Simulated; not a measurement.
## SiC (F-43m): V_C, q = −2

Wanted: the geometry of V_C at charge −2 in SiC (F-43m), and the states that it brings. We take a cell of 54 host atoms with 1 C taken out.

Program: an electronic-structure code. Level of theory: plane-wave PAW DFT, r2SCAN and PBEsol; relaxation and single points of a defect supercell at fixed charge in a uniform background. Results are calculated unless marked as measured.

**1. The starting structure**

The cell holds 53 atoms: 27 Si and 26 C. Cell: a = 9.242 Å, b = 9.242 Å, c = 9.242 Å, α = 60.0°, β = 60.0°, γ = 60.0°. It derives from SiC (space group F-43m). Nearest the centre at fractional (0.417, 0.417, 0.417): Si28 at 1.89 Å, Si32 at 1.89 Å, Si44 at 1.89 Å, Si27 at 1.89 Å, C45 at 3.08 Å, C33 at 3.08 Å, C43 at 3.08 Å, C16 at 3.08 Å. The cell carries charge −2.

Screening for the image-charge correction: ε∞ = 7.06, ε0 = 10.43, computed on the host (DFPT, PBEsol, on the r2SCAN cell), and a cell off the functional's own equilibrium shifts the ionic part.

The cell's shortest repeat is 9.2 Å.

**2. Relaxing the atoms, r2SCAN**

Each atom starts 0.05 Å or so off its site in a random direction: a symmetric start keeps its symmetry, and would miss off-centre moves and Jahn–Teller distortions. Forces are taken on a 2×2×2 shifted mesh. The cell holds 2 electrons more than the neutral one, with a uniform background that keeps it neutral on the whole.

File qm2.relax/input.yaml:

```yaml
crystal:
  lattice:
    - [0.0, 6.53488873, 6.53488873]
    - [6.53488873, 0.0, 6.53488873]
    - [6.53488873, 6.53488873, 0.0]
  atoms:
    - { symbol: Si, position: [0.0, 0.0, 0.0] }
    - { symbol: C, position: [0.08333333, 0.08333333, 0.08333333] }
    - { symbol: Si, position: [0.0, 0.0, 0.33333333] }
    - { symbol: C, position: [0.08333333, 0.08333333, 0.41666667] }
    - { symbol: Si, position: [0.0, 0.0, 0.66666667] }
    - { symbol: C, position: [0.08333333, 0.08333333, 0.75] }
    - { symbol: Si, position: [0.0, 0.33333333, 0.0] }
    - { symbol: C, position: [0.08333333, 0.41666667, 0.08333333] }
    - { symbol: Si, position: [0.0, 0.33333333, 0.33333333] }
    - { symbol: C, position: [0.08333333, 0.41666667, 0.41666667] }
    - { symbol: Si, position: [0.0, 0.33333333, 0.66666667] }
    - { symbol: C, position: [0.08333333, 0.41666667, 0.75] }
    - { symbol: Si, position: [0.0, 0.66666667, 0.0] }
    - { symbol: C, position: [0.08333333, 0.75, 0.08333333] }
    - { symbol: Si, position: [0.0, 0.66666667, 0.33333333] }
    - { symbol: C, position: [0.08333333, 0.75, 0.41666667] }
    - { symbol: Si, position: [0.0, 0.66666667, 0.66666667] }
    - { symbol: C, position: [0.08333333, 0.75, 0.75] }
    - { symbol: Si, position: [0.33333333, 0.0, 0.0] }
    - { symbol: C, position: [0.41666667, 0.08333333, 0.08333333] }
    - { symbol: Si, position: [0.33333333, 0.0, 0.33333333] }
    - { symbol: C, position: [0.41666667, 0.08333333, 0.41666667] }
    - { symbol: Si, position: [0.33333333, 0.0, 0.66666667] }
    - { symbol: C, position: [0.41666667, 0.08333333, 0.75] }
    - { symbol: Si, position: [0.33333333, 0.33333333, 0.0] }
    - { symbol: C, position: [0.41666667, 0.41666667, 0.08333333] }
    - { symbol: Si, position: [0.33333333, 0.33333333, 0.33333333] }
    - { symbol: Si, position: [0.33333333, 0.33333333, 0.66666667] }
    - { symbol: C, position: [0.41666667, 0.41666667, 0.75] }
    - { symbol: Si, position: [0.33333333, 0.66666667, 0.0] }
    - { symbol: C, position: [0.41666667, 0.75, 0.08333333] }
    - { symbol: Si, position: [0.33333333, 0.66666667, 0.33333333] }
    - { symbol: C, position: [0.41666667, 0.75, 0.41666667] }
    - { symbol: Si, position: [0.33333333, 0.66666667, 0.66666667] }
    - { symbol: C, position: [0.41666667, 0.75, 0.75] }
    - { symbol: Si, position: [0.66666667, 0.0, 0.0] }
    - { symbol: C, position: [0.75, 0.08333333, 0.08333333] }
    - { symbol: Si, position: [0.66666667, 0.0, 0.33333333] }
    - { symbol: C, position: [0.75, 0.08333333, 0.41666667] }
    - { symbol: Si, position: [0.66666667, 0.0, 0.66666667] }
    - { symbol: C, position: [0.75, 0.08333333, 0.75] }
    - { symbol: Si, position: [0.66666667, 0.33333333, 0.0] }
    - { symbol: C, position: [0.75, 0.41666667, 0.08333333] }
    - { symbol: Si, position: [0.66666667, 0.33333333, 0.33333333] }
    - { symbol: C, position: [0.75, 0.41666667, 0.41666667] }
    - { symbol: Si, position: [0.66666667, 0.33333333, 0.66666667] }
    - { symbol: C, position: [0.75, 0.41666667, 0.75] }
    - { symbol: Si, position: [0.66666667, 0.66666667, 0.0] }
    - { symbol: C, position: [0.75, 0.75, 0.08333333] }
    - { symbol: Si, position: [0.66666667, 0.66666667, 0.33333333] }
    - { symbol: C, position: [0.75, 0.75, 0.41666667] }
    - { symbol: Si, position: [0.66666667, 0.66666667, 0.66666667] }
    - { symbol: C, position: [0.75, 0.75, 0.75] }
  host:
    repeats: [3, 3, 3]
    atoms:
      - { symbol: Si, position: [0.0, 0.0, 0.0] }
      - { symbol: C, position: [0.25, 0.25, 0.25] }
total_charge: -2
basis:
  ecutwfc: 500
  xc_grid: 2
hamiltonian:
  xc: r2scan
  pseudopotentials: { kind: paw, paw: { folder: soft_1 } }
kpoints:
  mp_grid: { grid: [2, 2, 2], shift: [0.5, 0.5, 0.5] }
scf:
  occupations: { method: fixed }
  max_iter: 100
output:
  forces: true
  charged_corrections:
    epsilon: 7.06
    static_epsilon: 10.43
    defect_position: [0.416667, 0.416667, 0.416667]
relax:
  f_tol: 0.02
  max_steps: 80
  random_displacement: { amplitude: 0.05, seed: 210 }
checkpoint:
  write: "../qm2.relax.run"
  compress: false
  write_wavefunctions: true
  write_every: 100000
```

Command:

```
$ dft run input.yaml --threads 4 --pin off --max-ram 7536MiB --backend cpu --events-out ev --progress --plain --runs-dir out
```

Numbers of over 12 decimals in the logs are rounded to 6 here.

Log:

```text
[... repeated set-up lines and file paths are left out, and long positions are rounded to six places ...]
Engine: dft, x86_64-unknown-linux-gnu
Pseudopotentials: kind: paw
Pseudopotential: Si, paw, valence charge 4, recommended cutoff 500 eV (meta_gga), soft_1/Si.paw
Pseudopotential: C, paw, valence charge 4, recommended cutoff 500 eV (meta_gga), soft_1/C.paw
Functional definition: r2SCAN
  parameter k0 = 0.174
  parameter k1 = 0.065
  parameter a1 = 4.9479
  exchange = r2scan_x(k0 = k0, k1 = k1, a1 = a1)
  correlation = r2scan_c
Crystal: 53 atoms, lattice volume = 558.142 Å³
Basis set: ecut = 500 eV, 14163 PW (Γ), exchange–correlation on 144×144×144 points (8 copies of the dense FFT grid, shifted against one another)
Bands: 160, of which v1, the nominal top of the filled ones, is band 107 counted from 1 (106 counted from 0)
Symmetry: 1 space group operations
k-points: 4 of 8 (time reversal used)
Non-local potential: Si, projectors of the file, l = 0: 2, l = 1: 2, l = 2: 1
Non-local potential: C, projectors of the file, l = 0: 2, l = 1: 2, l = 2: 1
PAW form: soft (Blöchl's): semilocal exchange-correlation on the pseudo side does not see the compensation charge
PAW frozen core: Si, regenerated for the run's functional (the file was generated under x = pbe(κ = 0.804, μ = 0.219515), c = pbe(β = 0.066725))
PAW frozen core: C, regenerated for the run's functional (the file was generated under x = pbe(κ = 0.804, μ = 0.219515), c = pbe(β = 0.066725))
PAW one-centre angular grid: Si, 302 points (default); XC on 160 Gauss nodes
PAW one-centre angular grid: C, 302 points (default); XC on 219 of its mesh's 2255 points in the sphere
Initial density: superposition of atomic densities (chi_scale 0.1, normalization cell, long waves kept (reshape's long-wave potential 0.09 eV rms))
Initial wavefunctions: pseudopotential atomic-orbital guess
Functional: x = r2scan, c = r2scan; τ floored in thin density (d = 2e-4 eV/Å³)
SCF iter   1: F=—  HF=-23809.396562 eV  |F-HF|=—  |Δ(HF+E_count)|=         —  Δρ=1.25e-1  dr2=1.07e2  dr2_τ=1.31e1  ethr=3.10e-3  ⟨swp⟩=5.0  Hψ=2242  notcnv=0  defer=202
preconditioner: auto → Resta (q_TF=auto, 2.325 Å⁻¹)  ε∞=4.0  [insulator: Δε(μ)=0.005 eV  Ē_g=13.375 eV  n_scr=112 (ndim 8)  ℏωp=23.0 eV  f_vac=0.000  ε∞_Penn≈4.0]
SCF iter   2: F=—  HF=-23783.769349 eV  |F-HF|=—  |Δ(HF+E_count)|=    2.56e1  Δρ=4.65e-2  dr2=1.10e1  dr2_τ=1.22e0  ethr=3.10e-3  ⟨swp⟩=4.0  Hψ=1459  notcnv=0  defer=202
SCF iter   3: F=—  HF=-23784.405316 eV  |F-HF|=—  |Δ(HF+E_count)|=   6.36e-1  Δρ=1.82e-2  dr2=1.42e0  dr2_τ=4.09e-2  ethr=3.10e-3  ⟨swp⟩=2.5  Hψ=979  notcnv=0  defer=203
SCF iter   4: F=—  HF=-23784.732107 eV  |F-HF|=—  |Δ(HF+E_count)|=   3.27e-1  Δρ=5.70e-3  dr2=1.00e0  dr2_τ=1.08e-2  ethr=6.65e-4  ⟨swp⟩=3.0  Hψ=716  notcnv=0  defer=204
SCF iter   5: F=—  HF=-23784.607694 eV  |F-HF|=—  |Δ(HF+E_count)|=   1.24e-1  Δρ=1.25e-3  dr2=1.22e-2  dr2_τ=4.27e-4  ethr=4.69e-4  ⟨swp⟩=3.0  Hψ=700  notcnv=0  defer=204
SCF iter   6: F=—  HF=-23784.609379 eV  |F-HF|=—  |Δ(HF+E_count)|=   1.69e-3  Δρ=4.61e-4  dr2=3.91e-3  dr2_τ=6.29e-5  ethr=5.70e-6  ⟨swp⟩=3.0  Hψ=795  notcnv=0  defer=204
SCF iter   7: F=—  HF=-23784.608960 eV  |F-HF|=—  |Δ(HF+E_count)|=   4.19e-4  Δρ=1.92e-4  dr2=6.07e-4  dr2_τ=7.63e-6  ethr=1.83e-6  ⟨swp⟩=2.8  Hψ=804  notcnv=0  defer=204
SCF iter   8: F=—  HF=-23784.608927 eV  |F-HF|=—  |Δ(HF+E_count)|=   3.25e-5  Δρ=5.29e-5  dr2=2.69e-5  dr2_τ=5.28e-7  ethr=2.84e-7  ⟨swp⟩=2.8  Hψ=670  notcnv=0  defer=204
SCF iter   9: F=-23784.608926 eV  HF=-23784.608928 eV  |F-HF|=2.31e-6  |Δ(HF+E_count)|=   7.13e-7  Δρ=1.74e-5  dr2=3.60e-6  dr2_τ=1.02e-7  ethr=4.67e-9  ⟨swp⟩=5.0  Hψ=1966  notcnv=0
SCF 1 converged in 9 iterations: F = -23784.608926 eV  dr2 = 3.60e-6
  greatest PAW one-centre occupation: 0.669 electrons in one spin orbital (limit 2), on the C atom at site 42 (counted from 0), in its partial waves of l = 0
relax step   1: F+E_penalty+E_count = -23784.60892550 eV  Δ(F+E_penalty+E_count) = +0.000e0 eV  max|allowed force component| = 1.962e0 eV/Å  Δτ_max = 0.0000 Å  (9 SCF iters, dr2 threshold 1.00e-5 eV, accepted)
[... the SCF cycles and remarks between the steps are left out from here to the last step ...]
relax step   2: F+E_penalty+E_count = -23785.88054915 eV  Δ(F+E_penalty+E_count) = -1.272e0 eV  max|allowed force component| = 1.116e0 eV/Å  Δτ_max = 0.0908 Å  (6 SCF iters, dr2 threshold 1.00e-4 eV, accepted)
relax step   3: F+E_penalty+E_count = -23786.32726486 eV  Δ(F+E_penalty+E_count) = -4.467e-1 eV  max|allowed force component| = 3.406e-1 eV/Å  Δτ_max = 0.0736 Å  (6 SCF iters, dr2 threshold 7.79e-5 eV, accepted)
relax step   4: F+E_penalty+E_count = -23786.38377053 eV  Δ(F+E_penalty+E_count) = -5.651e-2 eV  max|allowed force component| = 3.189e-1 eV/Å  Δτ_max = 0.0368 Å  (5 SCF iters, dr2 threshold 1.08e-5 eV, accepted)
relax step   5: F+E_penalty+E_count = -23786.42207708 eV  Δ(F+E_penalty+E_count) = -3.831e-2 eV  max|allowed force component| = 2.657e-1 eV/Å  Δτ_max = 0.0718 Å  (5 SCF iters, dr2 threshold 9.47e-6 eV, accepted)
relax step   6: F+E_penalty+E_count = -23786.44862122 eV  Δ(F+E_penalty+E_count) = -2.654e-2 eV  max|allowed force component| = 3.271e-1 eV/Å  Δτ_max = 0.0716 Å  (5 SCF iters, dr2 threshold 4.90e-5 eV, accepted)
relax step   7: F+E_penalty+E_count = -23786.48751098 eV  Δ(F+E_penalty+E_count) = -3.889e-2 eV  max|allowed force component| = 3.543e-1 eV/Å  Δτ_max = 0.0604 Å  (5 SCF iters, dr2 threshold 7.43e-5 eV, accepted)
relax step   8: F+E_penalty+E_count = -23786.52727411 eV  Δ(F+E_penalty+E_count) = -3.976e-2 eV  max|allowed force component| = 2.983e-1 eV/Å  Δτ_max = 0.0681 Å  (5 SCF iters, dr2 threshold 1.00e-4 eV, accepted)
relax step   9: F+E_penalty+E_count = -23786.59094723 eV  Δ(F+E_penalty+E_count) = -6.367e-2 eV  max|allowed force component| = 4.976e-1 eV/Å  Δτ_max = 0.2000 Å  (6 SCF iters, dr2 threshold 6.31e-5 eV, accepted)
relax step  10: F+E_penalty+E_count = -23786.49936967 eV  Δ(F+E_penalty+E_count) = +9.158e-2 eV  max|allowed force component| = 1.017e0 eV/Å  Δτ_max = 0.1973 Å  (6 SCF iters, dr2 threshold 1.00e-4 eV, rejected (line search))
relax step  11: F+E_penalty+E_count = -23786.69615605 eV  Δ(F+E_penalty+E_count) = -1.052e-1 eV  max|allowed force component| = 1.399e-1 eV/Å  Δτ_max = 0.0986 Å  (7 SCF iters, accepted)
relax step  12: F+E_penalty+E_count = -23786.70844153 eV  Δ(F+E_penalty+E_count) = -1.229e-2 eV  max|allowed force component| = 5.492e-2 eV/Å  Δτ_max = 0.0356 Å  (5 SCF iters, dr2 threshold 1.55e-6 eV, accepted)
SCF iter   1: F=—  HF=-23786.709542 eV  |F-HF|=—  |Δ(HF+E_count)|=         —  Δρ=3.91e-4  dr2=9.31e-4  dr2_τ=5.33e-4  ethr=5.54e-6  ⟨swp⟩=5.0  Hψ=1258  notcnv=0  defer=204
SCF iter   2: F=—  HF=-23786.709560 eV  |F-HF|=—  |Δ(HF+E_count)|=   1.80e-5  Δρ=2.13e-4  dr2=2.34e-4  dr2_τ=1.66e-6  ethr=4.35e-7  ⟨swp⟩=2.8  Hψ=985  notcnv=0  defer=204
SCF iter   3: F=—  HF=-23786.709527 eV  |F-HF|=—  |Δ(HF+E_count)|=   3.31e-5  Δρ=3.79e-5  dr2=6.47e-6  dr2_τ=6.81e-7  ethr=1.09e-7  ⟨swp⟩=2.0  Hψ=785  notcnv=0  defer=192
SCF iter   4: F=—  HF=-23786.709314 eV  |F-HF|=—  |Δ(HF+E_count)|=   2.13e-4  Δρ=1.01e-5  dr2=4.49e-7  dr2_τ=3.14e-8  ethr=3.02e-9  ⟨swp⟩=2.0  Hψ=853  notcnv=0  defer=184
SCF iter   5: F=-23786.709315 eV  HF=-23786.709315 eV  |F-HF|=2.01e-8  |Δ(HF+E_count)|=   2.23e-7  Δρ=2.83e-6  dr2=5.04e-8  dr2_τ=7.23e-9  ethr=4.67e-11  ⟨swp⟩=5.0  Hψ=2208  notcnv=0
SCF 13 converged in 5 iterations: F = -23786.709315 eV  dr2 = 5.04e-8
relax step  13: F+E_penalty+E_count = -23786.70931450 eV  Δ(F+E_penalty+E_count) = -8.730e-4 eV  max|allowed force component| = 1.743e-2 eV/Å  Δτ_max = 0.0102 Å  (5 SCF iters, accepted)
NSCF: frozen V_eff on 4 k-points
the band table was solved once a step of the walk had ended and its energy, with any forces and stress, was formed, with the checks that follow a solve (3752 applications of the Hamiltonian). They found nothing against the state; [...]
iter 1 solved again at ethr=2.36e-11 eV; its pass at ethr=3.10e-3 eV (dr2=5.05e-8 eV) is discarded
SCF iter   1: F=—  HF=-23786.709315 eV  |F-HF|=—  |Δ(HF+E_count)|=         —  Δρ=2.83e-6  dr2=5.04e-8  dr2_τ=7.22e-9  ethr=2.36e-11  ⟨swp⟩=1.0  Hψ=1776  notcnv=0
SCF iter   2: F=-23786.709315 eV  HF=-23786.709315 eV  |F-HF|=3.58e-9  |Δ(HF+E_count)|=   2.69e-9  Δρ=1.15e-6  dr2=6.26e-9  dr2_τ=6.22e-10  ethr=2.35e-11  ⟨swp⟩=4.0  Hψ=1752  notcnv=0
SCF 14 converged in 2 iterations: F = -23786.709315 eV  dr2 = 6.26e-9
NSCF: frozen V_eff on 4 k-points
the band table was solved once a step of the walk had ended and its energy, with any forces and stress, was formed, with the checks that follow a solve (2429 applications of the Hamiltonian). They found nothing against the state; [...]
SCF converged after 2 iterations
Free energy (F): -23786.709315 eV
Harris-Foulkes:  -23786.709315 eV  (|F-HF|=3.58e-9)
Internal energy: -23786.709315 eV  (E = F + TS)
E sigma→0 (E₀):  -23786.709315 eV
Fermi energy:    11.077777 eV
--- Per-component energies (eV) ---
  E_band       = 674.574072
  E_kinetic    = 3545.191347
  E_local      = -2543.157240  (includes V_loc(G=0)·N_el)
  E_nonlocal   = 1171.842503
  E_hartree    = 870.498215
  E_xc         = -2708.394384
  E_vxc        = -3140.345940  (∫ρ·V_xc dr)
  E_paw        = -16637.089932  (= ΣΔE_a)
  E_vpaw       = -246.122526  (= ΣTr[D̂ρ^β])
  E_aug_tail   = 0.000396  (compensation charges beyond the density's cutoff)
  E_vtau       = 146.169264  (kinetic-family band-sum trace: ∫τ·v_τ [+ j·A + Jᵃ·Aᵃ] dr)
  E_ewald      = -7482.892405
  E_core_change = -2.707815  (= ΣΔE_core)
  E_smearing   = -0.000000  (= −TS)
  E_closure    = 0.000000  (closes the sum)
  E_deformation_potential = -35.718112  (in the stress; not in F)
  Σ components = -23786.709315   (vs F -23786.709315, Δ=0.00e0)
--- Forces (eV/Å), atoms counted from 1 ---
  atom   1  Si    -0.00334251     0.00073790    -0.00178137
  atom   2  C      0.00258079    -0.00196449     0.00367020
  [... 9 atoms left out ...]
  atom  12  C     -0.00398368     0.00177623     0.00407314
  [... 3 atoms left out ...]
  atom  16  C      0.00051362    -0.00804699     0.00572958
  [... 10 atoms left out ...]
  atom  27  Si     0.01274195    -0.01741318     0.00257203
  atom  28  Si     0.00246276    -0.00256622    -0.00636020
  atom  29  C     -0.00212107     0.00222573     0.00312889
  [... 2 atoms left out ...]
  atom  32  Si     0.00244485    -0.00155143    -0.00394651
  atom  33  C     -0.00488975     0.00355507     0.00158564
  [... 5 atoms left out ...]
  atom  39  C      0.00281861     0.00173205    -0.01248593
  [... 4 atoms left out ...]
  atom  44  Si    -0.00657190    -0.01217166     0.00307919
  atom  45  C      0.00218936    -0.00304913    -0.00013667
  [... 8 atoms left out ...]
  max |Σ_I F_I| component: 3.00e-3 eV/Å
--- Charged-cell corrections in eV (Makov–Payne, q = -2.000 e, ε = 10.430) ---
  F (periodic)     = -23786.709315  (uncorrected; the corrections below are reported, never added to it)
  E_corr1          = +0.968625  (monopole, q²α_M/2εL)
  F Makov-Payne    = -23785.740690  (F + E_corr1; no measured alignment; for a localised charge, not one spread in a band: unchecked)
  no potential alignment in this run, which stands beside a crystal: run the host's input off dft write-host-input, and read the two finished runs by dft place-levels (neither reads a slab, a wire or a sheet, whose cell leaves a vacuum)
--- Band table (eV) ---
  k-point 0: bands = ["-6.8158", "-5.7187", "-5.0746", "-5.0659", [... 152 left out ...] "17.7054", "17.7480", "17.8983", "18.0870"]
  k-point 1: bands = ["-6.4684", "-6.0739", "-5.7065", "-5.3513", [... 152 left out ...] "17.7578", "17.7896", "17.8743", "17.9381"]
  [... further k-points left out ...]
--- Relaxed structure (13 steps of the walk, 12 accepted, 0 SCFs on fresh bases) ---
  F+E_penalty+E_count = -23786.70931450 eV   max|allowed force component| = 1.743e-2 eV/Å
  atoms:
    - { symbol: Si, position: [-0.000894, -0.000238, 0.000497] }
    - { symbol: C, position: [0.079998, 0.083997, 0.084812] }
    [... 9 atoms left out ...]
    - { symbol: C, position: [0.092023, 0.413277, 0.746540] }
    [... 3 atoms left out ...]
    - { symbol: C, position: [0.092087, 0.745635, 0.414130] }
    [... 10 atoms left out ...]
    - { symbol: Si, position: [0.354038, 0.325720, 0.326619] }
    - { symbol: Si, position: [0.354641, 0.325014, 0.659865] }
    - { symbol: C, position: [0.417208, 0.416147, 0.755830] }
    [... 2 atoms left out ...]
    - { symbol: Si, position: [0.354629, 0.659116, 0.325709] }
    - { symbol: C, position: [0.417218, 0.755044, 0.416890] }
    [... 5 atoms left out ...]
    - { symbol: C, position: [0.742306, 0.084241, 0.419904] }
    [... 4 atoms left out ...]
    - { symbol: Si, position: [0.581753, 0.361223, 0.362131] }
    - { symbol: C, position: [0.741949, 0.419047, 0.419821] }
    [... 8 atoms left out ...]
```

Elapsed: 6 min, on 4 threads of Intel Xeon Platinum 8175M at 2.50GHz (Skylake/Cascade Lake), shared host; peak memory 2.7 GiB; 22 min of CPU time.

Step by step:

```
step  energy less that of the first step (eV)  largest force component (eV/Å)
   1                                   0.0000                          1.9616
   2                                  -1.2716                          1.1161
   3                                  -1.7183                          0.3406
   4                                  -1.7748                          0.3189
   5                                  -1.8132                          0.2657
   6                                  -1.8397                          0.3271
   7                                  -1.8786                          0.3543
   8                                  -1.9183                          0.2983
   9                                  -1.9820                          0.4976
  10                                  -1.8904                          1.0173
  11                                  -2.0872                          0.1399
  12                                  -2.0995                          0.0549
  13                                  -2.1004                          0.0174
```

Relaxation step 10 was tried and not accepted.

The atoms that moved most (Å, from the sites as typed, ahead of the random displacement, the mean shift of all atoms taken out):

```
atom      dx      dy      dz  length
Si44   0.374  -0.366  -0.368   0.640
Si28  -0.095   0.095   0.090   0.162
Si32  -0.096   0.090   0.095   0.162
Si27  -0.090   0.092   0.091   0.157
 C16  -0.042   0.041   0.034   0.067
 C12  -0.041   0.034   0.040   0.067
 C10  -0.033   0.039   0.038   0.064
 C45   0.040  -0.032  -0.032   0.060
```

The largest force component ends at 0.0174 eV/Å, within the tolerance of 0.02 eV/Å. The energy fell by 2.10 eV, counted from the randomly displaced start.

Neighbours of the ideal centre at the end:

```
atom  distance (Å)
Si44         1.246
Si32         1.836
Si28         1.841
Si27         1.844
 C16         3.020
 C12         3.025
 C10         3.030
 C45         3.032
 C43         3.038
 C39         3.041
```

Among the atoms that came to bonding distance: Si27–Si44 2.48 Å (from 3.08); Si28–Si44 2.47 Å (from 3.08); Si32–Si44 2.47 Å (from 3.08).

(Continued in part 2 of 2.)

[Logs are printed without paths, hosts, clocks, repeated set-up lines and the standing remarks that a program may print on its own settings, such as how far it seeks lower states.]

[Hosts, paths, dates, database ids (printed as entryN), source tags and the programs' standing remarks are cut or masked in the printed files.]

[A defect's name tells the site on which it was built; relaxed atoms can leave that site.]

[For some hosts the program warned that the k-mesh of the response run may be too coarse for force constants and the static dielectric constant; such warnings are not shown here.]
